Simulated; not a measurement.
# Be2C: what the settings do to the optical spectrum, part 2 of 2

Settings are changed, step by step, from a base run on Be2C. The cell comes from an older database entry, whose edges can differ from later determinations, mostly by under a per cent.

DFT, PBE, plane-wave PAW, default files, scalar-relativistic, independent-particle optical response without local fields.

So far, electronic dielectric constant ε∞, mean over x, y and z (by symmetry where fewer were run): step 2 (spectrum) 7.25; step 4 (cell volume +2.0 %) 7.31.

The database entry behind the starting cell differs from later determinations by our own check (0.1 to 0.3 % short, probably kX units), so it need not match the best structure at ambient conditions.

## 6. Sum at the mesh points, shifted, 12×12×12 (continued)

The Im ε has structure finer than the step of the table below, so its rows give means over 1 eV, whole bins alone (the curve runs from 0 to 20 eV). Peaks (eV: height): base run 7.4: 36.6; sum at the mesh points, shifted, 12×12×12 7.3: 36.0.

The runs together. Table of Im ε by photon energy; means over each step:

| photon energy (eV) | base run | sum at the mesh points, shifted, 12×12×12 |
| --- | --- | --- |
| 3 | 0 | 0 |
| 4 | 0.521 | 0.555 |
| 5 | 2.82 | 2.60 |
| 6 | 5.86 | 6.02 |
| 7 | 23.1 | 23.1 |
| 8 | 16.3 | 16.6 |
| 9 | 8.72 | 8.58 |
| 10 | 5.84 | 5.84 |
| 11 | 4.37 | 4.35 |
| 12 | 2.86 | 2.82 |
| 13 | 2.03 | 2.05 |
| 14 | 1.42 | 1.44 |
| 15 | 1.10 | 1.11 |
| 16 | 0.798 | 0.711 |
| 17 | 0.631 | 0.654 |
| 18 | 0.491 | 0.509 |
| 19 | 0.376 | 0.384 |

ε∞ stays at 7.25 and the least direct gap goes from 4.14 to 4.28 eV, in 65 % of the base run's time.

## 7. Spin-orbit coupling

Spin-orbit coupling splits p, d and f bands, most on heavy atoms, and doubles the states to solve for.

This step: DFT, PBE, plane-wave PAW, default files, with spin-orbit coupling, independent-particle optical response without local fields.

The input, input.yaml:

```yaml
crystal:
  lattice:
    - [0.0, 2.165, 2.165]
    - [2.165, 0.0, 2.165]
    - [2.165, 2.165, 0.0]
  atoms:
    - { symbol: C, position: [0.0, 0.0, 0.0] }
    - { symbol: Be, position: [0.75, 0.75, 0.75] }
    - { symbol: Be, position: [0.25, 0.25, 0.25] }
kpoints:
  mp_grid: { grid: [9, 9, 9] }
scf:
  occupations: { method: fixed }
hamiltonian:
  xc: pbe
  pseudopotentials: { kind: paw_fr }
magnetization:
  noncollinear: true
  spin_orbit: true
output:
  optics:
    e_range: [0, 15]
    de: 0.05
    sigma: 0.1
    nscf_kmesh: { grid: [12, 12, 12] }
    bands: { spectra_wanted_up_to: 15 }
```

On the command line:

```
$ dft run input.yaml --threads 2 --pin off --max-ram 5120MiB --backend cpu --events-out ev --progress --plain --runs-dir out
```

Numbers of over 12 decimals in the logs are rounded to 6 here.

What it wrote:

```text
[...]
Crystal: 3 atoms, lattice volume = 20.296 Å³
Basis set: ecut = 420 eV, 411 PW (Γ)
Bands: 16, of which v1, the nominal top of the filled ones, is band 8 counted from 1 (7 counted from 0)
[...]
k-points: 35 of 729
[...]
SCF 1 converged in 8 iterations: F = -437.172742 eV  dr2 = 1.50e-13
[...]
SCF converged after 8 iterations
Magnetization: |M| = 0.0000 μB,  M = (+0.0000, +0.0000, +0.0000) μB
[...]
Free energy (F): -437.172742 eV
[...]
Fermi energy:    9.581838 eV
[...]
(head of the table of spectra)
# eps_inf(xx yy zz) = 7.245077 7.245077 7.245077
# eps_inf_bands = all
# eps_inf_summed_bands(xx yy zz) = 7.207023 7.207023 7.207023
# eps_inf_completed(xx yy zz) = 7.245077 7.245077 7.245077
# k_sum = mesh_cells
# eps2_relative_error = 0.0009
# eps_inf_relative_error = 0.0039
# f_sum_n_eff(xx yy zz) = 6.908493 6.908493 6.908493 of n_electrons = 8.000000
# f_sum_n_eff_momentum_only(xx yy zz) = 7.532873 7.532873 7.532873
# n_bands = 27
# n_bands_set_by = photon_energy
# valid_up_to_ev = 19.032931
# evaluated_top_ev = 39.200000
# all_electron_strengths = true
# band_completion = completed
# lanczos_steps = 6
# wanted_up_to_ev = 15.000000
# change_inside_cells = 0.0003 (estimated)
```

The job ended after 26 s (2 threads of Arm Neoverse V1, shared host; peak memory 0.59 GiB).

Numbers from this step:

| Property | Result |
| --- | --- |
| absorption onset, first axis (α over 10⁴ cm⁻¹, or the direct gap if that lies higher) | 4.131 eV |
| main peak of Im epsilon, first axis | 7.383 eV |
| least direct gap on the mesh | 4.131 eV |
| bands summed | 27 |
| spectra valid up to | 19.03 eV |
| program's estimate of the k-sum error in Im epsilon | 0.09 % |
| electrons in the f-sum | 6.908 |

The runs together. The Im ε by photon energy; read off at these points:

| photon energy (eV) | base run | spin-orbit coupling |
| --- | --- | --- |
| 3.50 | 0 | 0 |
| 4.00 | 0.0148 | 0.0150 |
| 4.50 | 2.02 | 2.02 |
| 5.00 | 2.85 | 2.85 |
| 5.50 | 3.50 | 3.50 |
| 6.00 | 5.62 | 5.62 |
| 6.50 | 9.84 | 9.84 |
| 7.00 | 23.3 | 23.3 |
| 7.40 | 36.6 | 36.6 |
| 7.50 | 30.7 | 30.7 |
| 8.00 | 14.8 | 14.8 |
| 8.50 | 10.7 | 10.7 |
| 9.00 | 8.76 | 8.76 |
| 9.50 | 6.86 | 6.86 |
| 10.00 | 5.74 | 5.74 |
| 10.50 | 5.31 | 5.31 |
| 11.00 | 4.30 | 4.30 |
| 11.50 | 3.49 | 3.49 |
| 12.00 | 2.85 | 2.85 |
| 12.50 | 2.38 | 2.38 |
| 13.00 | 2.05 | 2.05 |
| 13.50 | 1.65 | 1.65 |
| 14.00 | 1.41 | 1.41 |
| 14.50 | 1.24 | 1.24 |
| 15.00 | 1.09 | 1.09 |
| 15.50 | 0.952 | - |
| 16.00 | 0.784 | - |
| 16.50 | 0.696 | - |
| 17.00 | 0.633 | - |
| 17.50 | 0.553 | - |
| 18.00 | 0.481 | - |
| 18.50 | 0.456 | - |
| 19.00 | 0.355 | - |
| 19.50 | 0.329 | - |
| 20.00 | 0.304 | - |

ε∞ stays at 7.25, the least direct gap hardly moves (4.135 to 4.131 eV), the onset hardly moves (4.135 to 4.131 eV) and the main peak stays at 7.38 eV, at 3.9 times the base run's time.

## 8. The ladder

Times are for 2 threads of Arm Neoverse V1, shared host. Results by setting:

| no. | run | least direct gap on the mesh (eV) | electronic dielectric constant ε∞, mean over x, y and z (by symmetry where fewer were run) | time | memory (GiB) |
| --- | --- | --- | --- | --- | --- |
| 1 | spectrum | 4.135 | 7.245 | 6.7 s | 0.48 |
| 2 | norm-conserving files | 4.138 | 7.245 | 17 s | 0.66 |
| 3 | strain, x +2.0 % | 3.947 | 7.307 | 23 s | 0.56 |
| 4 | sum at the mesh points, 12×12×12 (k not converged) | 4.135 | 7.248 | 2.4 s | 0.22 |
| 5 | sum at the mesh points, shifted, 12×12×12 (k not converged) | 4.281 | 7.245 | 4.3 s | 0.26 |
| 6 | spin-orbit coupling | 4.131 | 7.245 | 26 s | 0.59 |

## 9. What came out

```json
{
 "electronic dielectric constant ε∞, mean over x, y and z (by symmetry where fewer were run) (independent particles)": "7.25",
 "absorption onset, first axis (α over 10⁴ cm⁻¹, or the direct gap if that lies higher)": "4.14 eV",
 "main peak of Im epsilon, first axis": "7.38 eV"
}
```

What this shows: ε∞ changes by under 1 % in “strain, x +2.0 %”, “sum at the mesh points, 12×12×12”, “norm-conserving files” and “spin-orbit coupling”. Lines 0.1 eV wide carry a tail of absorption under the direct gap, past the threshold already at 4.08 eV. Across the runs of step 8 the least direct gap on the mesh runs from 3.95 eV (strain, x +2.0 %) to 4.28 eV (sum at the mesh points, shifted, 12×12×12 (k not converged)), while the wall time spans a factor of 11. Excitons and phonon-assisted transitions are missing, and so are local fields; PBE gaps are as a rule too small, which pulls the onset down and ε∞ up. In the base run ε includes the program's bounded estimate of what the bands above those summed add. Besides steps told in other documents, this task had 1 step that ran out of time; those not told in a step above aren't shown.

[Logs are printed without paths, hosts, clocks, repeated set-up lines and the standing remarks that a program may print on its own settings, such as how far it seeks lower states.]

[Hosts, paths, dates, database ids (printed as entryN), source tags and the programs' standing remarks are cut or masked in the printed files.]
